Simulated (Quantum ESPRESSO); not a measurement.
Entries from a set of simulations; values are calculated unless marked as measured. Some values are withheld and marked by numbers in brackets.

```json
{"subject": "AlN (F-43m): modes at Γ and the response to a field", "lattice_ang": [[0.0, 2.1665, 2.1665], [2.1665, 0.0, 2.1665], [2.1665, 2.1665, 0.0]], "atoms": [["Al", 0.0, 0.0, 0.0], ["N", 0.75, 0.75, 0.75]], "method": "DFT LDA, scalar-relativistic, plane waves, PseudoDojo norm-conserving pseudopotentials", "program": "Quantum ESPRESSO 7.5", "settings_of_one_run": "cutoff 84 Ry, 8×8×8 k-mesh, fixed occupations, response threshold 1.00e-18, field response on, q point (0, 0, 0)", "notes": "Left out of this account: PBE with PseudoDojo NC, since it is gradient-corrected and no frozen-mode check or second program bears its response out; PBEsol with PseudoDojo NC, since it is gradient-corrected and no frozen-mode check or second program bears its response out. What is said of the levels holds for those shown. These are harmonic frequencies at zero temperature: anharmonic shifts and linewidths and thermal expansion are left out. The structure comes from a database and need not be the phase that is stable at ambient conditions.", "results": {"space_group_after_relaxation": "F-43m", "volume_per_atom": "10.2 Å³", "gap_on_the_k_mesh": "3.27 eV", "highest_optical_zone_centre_mode_no_lo_to_term": "669.5 cm⁻¹", "highest_mode_moved_by_the_lo_to_term": "[1]", "mean_high_frequency_dielectric_constant": "4.5", "largest_born_charge_in_size_third_of_the_trace": "2.53 e", "mean_static_dielectric_constant": "8.25", "imaginary_optical_modes_at_the_zone_centre_no_q_mesh_in_this_session": "none"}}
```

Q: Give the missing entries.

[1] highest mode moved by the LO-TO term (AlN): 906.3 cm⁻¹. Along the directions run, the highest mode that the macroscopic field moves lies at 906 cm⁻¹.

Measured cost of this study's runs, whether or not they are used above (LDA, AlN, 2 atoms, k-mesh 8×8×8), on shared hosts:

| program | run | cutoff | hardware | runs | wall time |
| --- | --- | --- | --- | --- | --- |
| Quantum ESPRESSO's pw.x | SCF | 84 Ry | 4 MPI ranks of Intel Xeon at 2.50GHz (Skylake/Cascade Lake) | 2 | 13 to 23 s each |
| Quantum ESPRESSO's pw.x | cell relaxation | 101 Ry | 4 MPI ranks of Intel Xeon at 2.50GHz (Skylake/Cascade Lake) | 1 | 1.8 min |
| Quantum ESPRESSO's ph.x | phonons by linear response | 84 Ry | 4 MPI ranks of Intel Xeon at 2.50GHz (Skylake/Cascade Lake) | 1 | 87 s |
| Quantum ESPRESSO's dynmat.x | zone-centre modes, IR and Raman | 84 Ry | 1 thread of Intel Xeon at 2.50GHz (Skylake/Cascade Lake) | 2 | 0.97 to 1 s each |

Each time is that of one step. Some steps read the files of earlier runs, which need not all be listed here.

[Host names and launcher messages were left out of these logs when they were recorded.]

[Logs are printed without paths, hosts, clocks, repeated set-up lines and the standing remarks that a program may print on its own settings, such as how far it seeks lower states.]

[Hosts, paths, dates, database ids (printed as entryN), source tags and the programs' standing remarks are cut or masked in the printed files.]
